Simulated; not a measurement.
# Calculated records

## IrS (model structure) sheet: optical absorption

The cell holds 4 atoms: 2 Ir and 2 S. Cell: a = 3.874 Å, b = 3.874 Å, c = 17.720 Å, α = 90.0°, β = 90.0°, γ = 90.0°. All Co replaced by Ir in a single layer of CoS. Vacuum lies along c.

```xyz
4
Lattice="3.8740 0.0000 0.0000 0.0000 3.8740 0.0000 0.0000 0.0000 17.7200" Properties=species:S:1:pos:R:3
Ir    1.9370    0.0000    8.8600
Ir    0.0000    1.9370    8.8600
S     0.0000    0.0000   10.2204
S     1.9370    1.9370    7.4996
```

```yaml
method: DFT, PBE, plane-wave PAW, default files, scalar-relativistic, independent-particle optical response without local fields (and 2 further levels or steps)
program: unnamed code
settings_of_one_run: response mesh 16×16×1, line width 0.05 eV, carrier damping 0.1 eV, cutoff 420 eV, Fermi-Dirac occupations, smearing width 0.05 eV, geometry relaxed
cost: 3 runs, 43 s in all on 4 threads of Intel Xeon Platinum 8488C (Sapphire Rapids), shared host (the runs of this entry)
notes: Values taken over the cell’s volume include its vacuum. The program’s warnings: optics band completion and optics on partly filled bands. The Fermi-Dirac width of 0.05 eV acts as an electron temperature of 580 K in the carriers’ term. The carriers’ damping of 0.1 eV is typed, not computed; it shapes the response at the lowest energies. The run has no spin polarisation; magnetic order or correlation, untested here, could change the spectrum. Spin-orbit coupling is left out although heavy atoms are present.
gap_on_the_path: 0 eV
strongest_absorbance_peak: 3.38 eV
peak_absorbance: 18.0 %
```

At this level (PBE, independent particles) the IrS sheet is metallic or nearly so and absorbs 10.2 % of green light at normal incidence. In the base run the highest peak of the absorbance, the carriers’ rise at the lowest energies apart, is 18.0 % of normally incident light, at 3.38 eV (E ∥ x, up to 10 eV).

[Logs are printed without paths, hosts, clocks, repeated set-up lines and the standing remarks that a program may print on its own settings, such as how far it seeks lower states.]

[Hosts, paths, dates, database ids (printed as entryN), source tags and the programs' standing remarks are cut or masked in the printed files.]
